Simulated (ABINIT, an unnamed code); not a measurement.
# Excitons of RbBr (Pm-3m): kernels and approximations, part 2 of 3

Wanted: excitons and ε₂ of RbBr (Pm-3m), with cost.

ABINIT 10.8.3.22 (patched build) and the unnamed code; LDA and many-body steps on it, plane waves. Known limits of the many-body steps: not at the basis limit; no spin-orbit coupling; coarse k mesh; bindings not settled in the k mesh.

So far. Step 5 (Excitons): The lowest state lies at 5.346 eV, 0.906 eV under the direct gap. Step 6 (Triplet (no exchange term)): The lowest triplet lies at 5.315 eV; without spin-orbit coupling triplets are dark, so no spectrum is read.

## 7. Beyond Tamm-Dancoff

Level of this step: Bethe-Salpeter equation on LDA with a scissors shift, plane waves, norm-conserving pseudopotentials (ABINIT).

run.abi

```
acell 3*1.0 Angstrom
rprim 
  4.126077300000 0.000000000000 0.000000000000
  0.000000000000 4.126077300000 0.000000000000
  0.000000000000 0.000000000000 4.126077300000
ntypat 2
znucl 37 35
natom 2
typat 1 2
xred 
  0.000000000000 0.000000000000 0.000000000000
  0.500000000000 0.500000000000 0.500000000000
pp_dirpath "pseudos"
pseudos "Rb.upf, Br.upf"
ecut 18
ngkpt 4 4 4
nshiftk 1
shiftk 0 0 0
kptopt 1
chksymbreak 0
istwfk *1
occopt 1
irdwfk 1
optdriver 99
bs_calctype 1
mbpt_sciss 2.420 eV
bs_loband 6
nband 11
bs_exchange_term 1
bs_coulomb_term 11
bs_coupling 1
bs_algorithm 1
bs_freq_mesh 0 10 0.1 eV
zcut 0.15 eV
ecuteps 3.6
ecutwfn 12
inclvkb 2
irdscr 1
indata_prefix "in"
outdata_prefix "out"
tmpdata_prefix "tmp"
```

Launch:

```bash
> abinit run.abi > log
```

Numbers of over 12 decimals in the logs are rounded to 6 here.

The program printed:

```text
.Version 10.8.3.22 of ABINIT. v10.8.2 released Aug 2026.

 Symmetries : space group Pm -3 m (#221); Bravais cP (primitive cubic)
[... echo of the input left out ...]
== DATASET  1 ==================================================================
-   mpi_nproc: 1, omp_nthreads: -1 (-1 if OMP is not activated)

--- !DatasetInfo
iteration_state: {dtset: 1, }
dimensions: {natom: 2, nkpt: 10, mband: 11, nsppol: 1, nspinor: 1, nspden: 1, mpw: 968, }
cutoff_energies: {ecut:  12.0, pawecutdg:  -1.0, }
electrons: {nelect:   1.60000000E+01, charge:   0.00000000E+00, occopt:   1.00000000E+00, tsmear:   1.00000000E-02, }

 Exciton: Calculation of dielectric properties by solving the Bethe-Salpeter equation
 in frequency domain and reciprocal space on a transitions basis set.
 Based on a program developed by L. Reining, V. Olevano, F. Sottile,
 S. Albrecht, and G. Onida. Incorporated in ABINIT by M. Giantomassi.

.Using double precision arithmetic ; gwpc =  8

[... cell and pseudopotentials left out ...]
--------------------------------------------------------------------------------

 ==== K-mesh for the wavefunctions ====
 Number of points in the irreducible wedge :    10
[... list of points left out ...]
 Together with 48 symmetry operations and time-reversal symmetry
 yields    64 points in the full Brillouin Zone.

 ==== Q-mesh for the screening function ====
 Number of points in the irreducible wedge :    10
[... list of points left out ...]
 Together with 48 symmetry operations and time-reversal symmetry
 yields    64 points in the full Brillouin Zone.

 vcoul_init : cutoff-mode = AUXILIARY_FUNCTION
 q-points for optical limit:   1
     1)      0.000010    0.000020    0.000030
 setmesh: FFT mesh size selected  =    20x   20x   20
[...]
q = (  1.240956  0.000000  0.000000) [r.l.u.]
 q = (  0.000000  1.240956  0.000000) [r.l.u.]
 q = (  0.000000  0.000000  1.240956) [r.l.u.]
 q = (  1.240956  0.000000  0.000000) [r.l.u.]
 q = (  0.000000  1.240956  0.000000) [r.l.u.]
 q = (  0.000000  0.000000  1.240956) [r.l.u.]
 Number of electrons calculated from density =   15.9962; Expected =   16.0000
 average of density, n =  0.033745
 r_s =    1.9197
 omega_plasma =   17.7199 [eV]

. Writing resonant excitonic Hamiltonian on file out_BSR; file size=   0.00 [Gb].
. Writing coupling excitonic Hamiltonian on file out_BSC; file size=   0.00 [Gb].
. Direct diagonalization of the full excitonic Hamiltonian, Matrix size= 1152
. Using LAPACK sequential version to solve FHv = ev with H positive definite.
 First excitonic eigenvalue:    5.35 [eV].
 Last  excitonic eigenvalue:   11.31 [eV].

 GW  direct gap       6.25  0.00 [eV]
 EXC direct gap       5.35  0.00 [eV]
 EXC binding energy   0.90  0.00 [eV]

 Excitonic eigenvalues up to the GW energy gap [eV]
577 (  5.35  0.00)
578 (  5.35  0.00)
579 (  5.35  0.00)

 Macroscopic dielectric function:
 omega [eV] <KS_RPA_nlf>  <GW_RPA_nlf>  <BSE>
   0.0000   2.2917   0.0000   1.9356   0.0000   2.0863  -0.0000
   0.1000   2.2920   0.0010   1.9357   0.0004   2.0865   0.0007
   0.2000   2.2930   0.0021   1.9361   0.0007   2.0872   0.0013
[...]
0.8000   2.3140   0.0086   1.9435   0.0030   2.1004   0.0054
   0.9000   2.3201   0.0098   1.9456   0.0034   2.1042   0.0061

 Writing KS-RPA macroscopic dielectric function without local fields to file: out_RPA_NLF_MDF
 Writing GW-RPA macroscopic dielectric function without local fields to file: out_GW_NLF_MDF
 Writing EXC Macroscopic dielectric function to file: out_EXC_MDF

== END DATASET(S) ==============================================================
================================================================================

 -outvars: echo values of variables after computation  --------
           etotal      0.0000000000E+00
            nband          11
             nkpt          10
          spgroup         221
 [... the other variables as echoed above ...]

 Calculation completed.
```

This step gave:

```
direct gap of the transition levels              : 6.252 eV
transitions in the window                        : 576
lowest state                                     : 5.35 eV
binding of the lowest state below the direct gap : 0.9016 eV
Coulomb term of one mesh cell                    : 0.8685 eV
```

The binding is 1.0 times the screened Coulomb term of one mesh cell (0.87 eV), so it is not shown settled.

The lowest state lies at 5.350 eV, 0.902 eV under the direct gap.

## 8. RPA with local fields (no direct term)

Edit run.abi of step 7 so:

```diff
@@ -27,8 +27,8 @@
 bs_loband 6
-nband 11
+nband 14
 bs_exchange_term 1
-bs_coulomb_term 11
-bs_coupling 1
-bs_algorithm 1
-bs_freq_mesh 0 10 0.1 eV
+bs_coulomb_term 0
+bs_coupling 0
+bs_algorithm 2
+bs_freq_mesh 0 12 0.1 eV
 zcut 0.15 eV
@@ -38,2 +38,4 @@
 irdscr 1
+bs_haydock_niter 300
+bs_haydock_tol -0.02 0
 indata_prefix "in"
```

Launch:

```bash
> abinit run.abi > log
```

The program printed:

```text
.Version 10.8.3.22 of ABINIT. v10.8.2 released Aug 2026.

 Symmetries : space group Pm -3 m (#221); Bravais cP (primitive cubic)
[... echo of the input left out ...]
== DATASET  1 ==================================================================
-   mpi_nproc: 1, omp_nthreads: -1 (-1 if OMP is not activated)

--- !DatasetInfo
iteration_state: {dtset: 1, }
dimensions: {natom: 2, nkpt: 10, mband: 14, nsppol: 1, nspinor: 1, nspden: 1, mpw: 968, }
cutoff_energies: {ecut:  12.0, pawecutdg:  -1.0, }
[...]
0.1000   2.6744   0.0012   2.2386   0.0004   2.1411   0.0004
   0.2000   2.6756   0.0023   2.2391   0.0009   2.1414   0.0007
[...]
0.8000   2.6993   0.0097   2.2478   0.0035   2.1485   0.0029
   0.9000   2.7062   0.0110   2.2503   0.0040   2.1506   0.0032

== END DATASET(S) ==============================================================
================================================================================

 -outvars: echo values of variables after computation  --------
           etotal      0.0000000000E+00
            nband          14
             nkpt          10
          spgroup         221
 [... the other variables as echoed above ...]

 Calculation completed.
```

Numbers from this step:

```
direct gap of the transition levels : 6.252 eV
transitions in the window           : 1152
```

## 9. Dielectric constant by perturbation theory

This step: unnamed code; DFT, LDA, linear response to an electric field, plane waves, PAW.

The response to a uniform field gives ε∞, a yardstick for the screening that GW builds on its mesh.

input.yaml

```yaml
crystal:
  lattice:
    - [4.1260773, 0.0, 0.0]
    - [0.0, 4.1260773, 0.0]
    - [0.0, 0.0, 4.1260773]
  atoms:
    - { symbol: Rb, position: [0.0, 0.0, 0.0] }
    - { symbol: Br, position: [0.5, 0.5, 0.5] }
kpoints:
  mp_grid: { grid: [6, 6, 6] }
hamiltonian:
  xc: lda
scf:
  occupations: { method: fixed }
dielectric: {}
```

Launch:

```bash
> dft run input.yaml --threads 1 --pin off --max-ram 1382MiB --backend cpu --events-out ev --progress --plain --runs-dir out
```

The program printed:

```text
Engine: dft, aarch64-unknown-linux-gnu
Pseudopotentials: kind: paw
Pseudopotential: Rb, paw, valence charge 9, recommended cutoff 420 eV (normal), Rb.paw
Pseudopotential: Br, paw, valence charge 7, recommended cutoff 420 eV (normal), Br.paw
Functional definition: SPW92
  exchange = slater_x
  correlation = pw_c
Crystal: 2 atoms, lattice volume = 70.244 Å³
[...]
site 0:
         1.23861    0.00000    0.00000
        -0.00000    1.23861    0.00000
         0.00000    0.00000    1.23861
    site 1:
        -1.23861   -0.00000    0.00000
         0.00000   -1.23861    0.00000
         0.00000    0.00000   -1.23861
  Z* charge neutrality: 3.250e-3 e pre-enforcement
  solved inside a basis spanned on kpoints, on 6×6×6 k-points, its susceptibility summed on 10×10×10: ε∞ is read to err by 7.3e-3, Z* by 1.2e-2 e (field_mesh: kpoints solves on kpoints); Z* is corrected for what the basis lacks
[key lines of the parts left out:]
SCF converged after 7 iterations
Free energy (F): -5868.073110 eV
Fermi energy:    2.446177 eV
```

Elapsed: 12 s, on 1 thread; peak memory 0.39 GiB.

The field response gives a mean ε∞ of 2.97, which the model screening below takes as its input.

## 10. Model screening

This step: ABINIT 10.8.3.22 (patched build); Bethe-Salpeter equation on LDA with a scissors shift, plane waves, norm-conserving pseudopotentials.

Edit run.abi of step 8 so:

```diff
@@ -29,3 +29,3 @@
 bs_exchange_term 1
-bs_coulomb_term 0
+bs_coulomb_term 21
 bs_coupling 0
@@ -37,3 +37,4 @@
 inclvkb 2
-irdscr 1
+mdf_epsinf 2.97
+irdden 1
 bs_haydock_niter 300
```

Launch:

```bash
> abinit run.abi > log
```

The program printed:

```text
.Version 10.8.3.22 of ABINIT. v10.8.2 released Aug 2026.

 Symmetries : space group Pm -3 m (#221); Bravais cP (primitive cubic)
[... echo of the input left out ...]
== DATASET  1 ==================================================================
-   mpi_nproc: 1, omp_nthreads: -1 (-1 if OMP is not activated)

--- !DatasetInfo
iteration_state: {dtset: 1, }
dimensions: {natom: 2, nkpt: 10, mband: 14, nsppol: 1, nspinor: 1, nspden: 1, mpw: 968, }
cutoff_energies: {ecut:  12.0, pawecutdg:  -1.0, }
[...]
0.1000   2.6744   0.0012   2.2386   0.0004   2.4147   0.0007
   0.2000   2.6756   0.0023   2.2391   0.0009   2.4154   0.0014
[...]
0.8000   2.6993   0.0097   2.2478   0.0035   2.4296   0.0057
   0.9000   2.7062   0.0110   2.2503   0.0040   2.4336   0.0065

== END DATASET(S) ==============================================================
================================================================================

 -outvars: echo values of variables after computation  --------
           etotal      0.0000000000E+00
            nband          14
             nkpt          10
          spgroup         221
 [... the other variables as echoed above ...]

 Calculation completed.
```

This step gave:

```yaml
direct_gap_of_the_transition_levels: 6.252 eV
transitions_in_the_window: 1152
coulomb_term_of_one_mesh_cell: 0.8334 eV
```

## 11. Empty states on the mesh, 4×4×4 mesh, 22 bands

This step: DFT, LDA, plane waves, norm-conserving pseudopotentials.

run.abi

```
acell 3*1.0 Angstrom
rprim 
  4.126077300000 0.000000000000 0.000000000000
  0.000000000000 4.126077300000 0.000000000000
  0.000000000000 0.000000000000 4.126077300000
ntypat 2
znucl 37 35
natom 2
typat 1 2
xred 
  0.000000000000 0.000000000000 0.000000000000
  0.500000000000 0.500000000000 0.500000000000
pp_dirpath "pseudos"
pseudos "Rb.upf, Br.upf"
ecut 18
ngkpt 4 4 4
nshiftk 1
shiftk 0.11 0.21 0.31
kptopt 3
chksymbreak 0
iscf -2
irdden 1
istwfk *1
nband 22
nbdbuf 4
tolwfr 1e-09
nstep 60
prtvol 0
indata_prefix "in"
outdata_prefix "out"
tmpdata_prefix "tmp"
```

Launch:

```bash
> abinit run.abi > log
```

The program printed:

```text
.Version 10.8.3.22 of ABINIT. v10.8.2 released Aug 2026.

 Symmetries : space group Pm -3 m (#221); Bravais cP (primitive cubic)
[... echo of the input left out ...]
== DATASET  1 ==================================================================
-   mpi_nproc: 1, omp_nthreads: -1 (-1 if OMP is not activated)

--- !DatasetInfo
iteration_state: {dtset: 1, }
dimensions: {natom: 2, nkpt: 64, mband: 22, nsppol: 1, nspinor: 1, nspden: 1, mpw: 1756, }
cutoff_energies: {ecut:  18.0, pawecutdg:  -1.0, }
[...]
-0.92216   -0.46884   -0.33379   -0.33331   -0.33297   -0.01404   -0.00990   -0.00878
   0.14233    0.19721    0.19983    0.35362    0.35523    0.36398    0.44530    0.45742
   0.49142    0.50907    0.52409    0.57219    0.57994    0.59197
 prteigrs : prtvol=0 or 1, do not print more k-points.

== END DATASET(S) ==============================================================
================================================================================

 -outvars: echo values of variables after computation  --------
            nband          22
             nkpt          64
          spgroup         221
 [... the other variables as echoed above ...]

 Calculation completed.
```

Numbers from this step:

```
gap                                                           : 3.970 eV
k of the valence top                                          : 0.0275, -0.4475, -0.4225
k of the conduction bottom                                    : 0.0275, 0.0525, 0.0775
least direct gap                                              : 4.112 eV
k points computed                                             : 64
lowest point of the top converged band, above the valence top : 12.02 eV
```

On this mesh the gap is 3.970 eV.

## 12. Shifted k mesh (4×4×4)

This step: Bethe-Salpeter equation on LDA with a scissors shift, plane waves, norm-conserving pseudopotentials.

Edit run.abi of step 11 so:

```diff
@@ -20,10 +20,23 @@
 chksymbreak 0
-iscf -2
+istwfk *1
+occopt 1
+irdwfk 1
+optdriver 99
+bs_calctype 1
+mbpt_sciss 2.420 eV
+bs_loband 6
+nband 14
+bs_exchange_term 1
+bs_coulomb_term 21
+bs_coupling 0
+bs_algorithm 2
+bs_freq_mesh 0 13 0.1 eV
+zcut 0.15 eV
+ecuteps 3
+ecutwfn 12
+inclvkb 2
+mdf_epsinf 2.97
 irdden 1
-istwfk *1
-nband 22
-nbdbuf 4
-tolwfr 1e-09
-nstep 60
-prtvol 0
+bs_haydock_niter 300
+bs_haydock_tol -0.02 0
 indata_prefix "in"
```

Launch:

```bash
> abinit run.abi > log
```

The program printed:

```text
.Version 10.8.3.22 of ABINIT. v10.8.2 released Aug 2026.

 Symmetries : space group Pm -3 m (#221); Bravais cP (primitive cubic)
[... echo of the input left out ...]
== DATASET  1 ==================================================================
-   mpi_nproc: 1, omp_nthreads: -1 (-1 if OMP is not activated)

--- !DatasetInfo
iteration_state: {dtset: 1, }
dimensions: {natom: 2, nkpt: 64, mband: 14, nsppol: 1, nspinor: 1, nspden: 1, mpw: 954, }
cutoff_energies: {ecut:  12.0, pawecutdg:  -1.0, }
[...]
0.1000   2.6395   0.0011   2.2196   0.0004   2.4341   0.0007
   0.2000   2.6406   0.0021   2.2200   0.0008   2.4348   0.0014
[...]
0.8000   2.6624   0.0089   2.2284   0.0034   2.4492   0.0058
   0.9000   2.6687   0.0101   2.2307   0.0038   2.4534   0.0066

== END DATASET(S) ==============================================================
================================================================================

 -outvars: echo values of variables after computation  --------
           etotal      0.0000000000E+00
            nband          14
             nkpt          64
          spgroup         221
 [... the other variables as echoed above ...]

 Calculation completed.
```

This step gave:

```yaml
direct_gap_of_the_transition_levels: 6.532 eV
transitions_in_the_window: 1152
coulomb_term_of_one_mesh_cell: 0.8334 eV
```

The ε₂ has structure finer than the step of the table below, so its rows give means over 0.5 eV, whole bins alone (the curve runs from 0 to 13 eV). Peaks (eV: height): BSE 5.70: 2.66, 7.10: 4.82, 7.80: 5.12, 9.40: 3.06, 10.50: 4.32; no electron-hole interaction 9.00: 5.37, 11.60: 4.43; Kohn-Sham, no shift 6.60: 5.36, 9.20: 4.42.

Mean over the three Cartesian directions of q; broadening 0.15 eV; transition window only. Limits: finite bands, cutoff and mesh; no spin-orbit coupling; coarse k mesh; exciton not shown settled in the k mesh. Table of ε₂ by photon energy; means over each step:

| photon energy (eV) | BSE | no electron-hole interaction | Kohn-Sham, no shift |
| --- | --- | --- | --- |
| 0.5 | 0.00360 | 0.00208 | 0.00545 |
| 1.0 | 0.00743 | 0.00424 | 0.0114 |
| 1.5 | 0.0117 | 0.00658 | 0.0184 |
| 2.0 | 0.0169 | 0.00918 | 0.0274 |
| 2.5 | 0.0233 | 0.0122 | 0.0404 |
| 3.0 | 0.0321 | 0.0159 | 0.0627 |
| 3.5 | 0.0450 | 0.0205 | 0.122 |
| 4.0 | 0.0663 | 0.0265 | 0.531 |
| 4.5 | 0.109 | 0.0351 | 0.665 |
| 5.0 | 0.239 | 0.0483 | 0.998 |
| 5.5 | 1.38 | 0.0726 | 1.76 |
| 6.0 | 1.74 | 0.148 | 3.46 |
| 6.5 | 2.43 | 0.606 | 5.09 |
| 7.0 | 3.75 | 0.697 | 4.00 |
| 7.5 | 3.73 | 1.06 | 3.47 |
| 8.0 | 3.67 | 2.01 | 3.03 |
| 8.5 | 2.35 | 3.77 | 2.95 |
| 9.0 | 2.35 | 5.10 | 4.20 |
| 9.5 | 2.72 | 3.82 | 3.07 |
| 10.0 | 2.12 | 3.43 | 1.58 |
| 10.5 | 3.73 | 2.95 | 0.933 |
| 11.0 | 2.91 | 3.10 | 0.350 |
| 11.5 | 1.56 | 4.24 | 0.148 |
| 12.0 | 0.960 | 2.75 | 0.0766 |
| 12.5 | 0.446 | 1.45 | 0.0514 |

## 13. Empty states on the mesh, 6×6×6 mesh, 22 bands

This step: DFT, LDA, plane waves, norm-conserving pseudopotentials.

run.abi

```
acell 3*1.0 Angstrom
rprim 
  4.126077300000 0.000000000000 0.000000000000
  0.000000000000 4.126077300000 0.000000000000
  0.000000000000 0.000000000000 4.126077300000
ntypat 2
znucl 37 35
natom 2
typat 1 2
xred 
  0.000000000000 0.000000000000 0.000000000000
  0.500000000000 0.500000000000 0.500000000000
pp_dirpath "pseudos"
pseudos "Rb.upf, Br.upf"
ecut 18
ngkpt 6 6 6
nshiftk 1
shiftk 0.11 0.21 0.31
kptopt 3
chksymbreak 0
iscf -2
irdden 1
istwfk *1
nband 22
nbdbuf 4
tolwfr 1e-09
nstep 60
prtvol 0
indata_prefix "in"
outdata_prefix "out"
tmpdata_prefix "tmp"
```

Launch:

```bash
> abinit run.abi > log
```

The program printed:

```text
.Version 10.8.3.22 of ABINIT. v10.8.2 released Aug 2026.

 Symmetries : space group Pm -3 m (#221); Bravais cP (primitive cubic)
[... echo of the input left out ...]
== DATASET  1 ==================================================================
-   mpi_nproc: 1, omp_nthreads: -1 (-1 if OMP is not activated)

--- !DatasetInfo
iteration_state: {dtset: 1, }
dimensions: {natom: 2, nkpt: 216, mband: 22, nsppol: 1, nspinor: 1, nspden: 1, mpw: 1754, }
cutoff_energies: {ecut:  18.0, pawecutdg:  -1.0, }
[...]
-0.92220   -0.46887   -0.33350   -0.33328   -0.33313   -0.01090   -0.00893   -0.00842
   0.13714    0.19498    0.19616    0.35641    0.35721    0.36111    0.45223    0.45840
   0.50827    0.51779    0.52528    0.56936    0.57317    0.57898
 prteigrs : prtvol=0 or 1, do not print more k-points.

== END DATASET(S) ==============================================================
================================================================================

 -outvars: echo values of variables after computation  --------
            nband          22
             nkpt         216
          spgroup         221
 [... the other variables as echoed above ...]

 Calculation completed.
```

Numbers from this step:

```yaml
gap: 3.810 eV
k_of_the_valence_top: 0.0183, -0.465, -0.4483
k_of_the_conduction_bottom: 0.0183, 0.035, 0.0517
least_direct_gap: 3.961 eV
k_points_computed: 216
lowest_point_of_the_top_converged_band_above_the_valence_top: 11.86 eV
```

On this mesh the gap is 3.810 eV.

(Part 2 of 3 ends here.)

[Paths, hosts, dates, memory and timing lines, banners, echoed tables and standing remarks are left out of the program output.]

[Logs are printed without paths, hosts, clocks, repeated set-up lines and the standing remarks that a program may print on its own settings, such as how far it seeks lower states.]

[Runs of the session that timed out or met a known fault of the program may be left out.]

[Hosts, paths, dates, database ids (printed as entryN), source tags and the programs' standing remarks are cut or masked in the printed files.]

[G0W0 gaps are taken among the corrected bands and points alone; a level outside them can change the order at an edge.]

[Where the unnamed code stands beside ABINIT at settings called matched, ABINIT's density can come from a denser mesh and the files from another edition; pairs whose starting gaps differed by over 0.03 eV were left out, so agreement reads better than it is.]
